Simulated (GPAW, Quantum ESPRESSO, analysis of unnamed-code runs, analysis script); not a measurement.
Records of electronic-structure calculations.

## Where Si_Ga puts its levels in GaN (F-43m) (GPAW)

The cell holds 54 atoms: 26 Ga, 27 N and 1 Si. Cell: a = 9.536 Å, b = 9.536 Å, c = 9.536 Å, α = 60.0°, β = 60.0°, γ = 60.0°. It derives from GaN (space group F-43m). Nearest the centre at fractional (0.333, 0.667, 0.667): Si35 at 0.01 Å, N36 at 1.77 Å, N34 at 1.77 Å, N18 at 1.78 Å, N30 at 1.78 Å, Ga21 at 3.16 Å, Ga51 at 3.16 Å, Ga33 at 3.17 Å.

* method: GPAW plane-wave PAW DFT, PBEsol; relaxation of all atoms of a defect supercell (and 4 further levels or steps)
* program: GPAW 26.7.0 and analysis script
* settings of one run: k points one point (1/4, 1/4, 1/4), mode pw, nbands 117, convergence density: 1e-05, forces: 0.001, cutoff 550 eV, ecut scale 550, cell from relaxed with Quantum ESPRESSO at this level in an earlier run
* cost: 4 runs, 35 min in all on 4 MPI ranks of Arm Neoverse V2, shared host (the runs of this entry)
* notes: Of the steps between neighbouring charges, (+1/0) (2.85 eV) lies outside the gap. Where such a step puts a carrier into a host band, it costs more at these k-points than at the band edge (no band-filling term is applied), and its value means little; where the carrier stays bound, the too small gap or a large relaxation puts the step outside. Limits: PBEsol makes the gap too small and tends to spread out bound carriers; force components of up to 0.15 eV/Å remain in a run at the final settings.
* gap of the host: 1.77 eV
* formation energy at charge plus 1, Fermi level at the valence top, the exchanged atoms from their elements: -3.01 eV

With GPAW, Si_Ga has no stable level inside the gap between charges 0 and +1 (the lowest state changes at (+1/0) 2.85 eV), in a gap of 1.77 eV. The largest correction, 0.251 eV at charge +1, is 0.232 eV from the point charge and 0.018 eV from the shift.

[Hosts, paths, dates, database ids (printed as entryN), source tags and the programs' standing remarks are cut or masked in the printed files.]

[This study's Quantum ESPRESSO runs used version 7.5.]
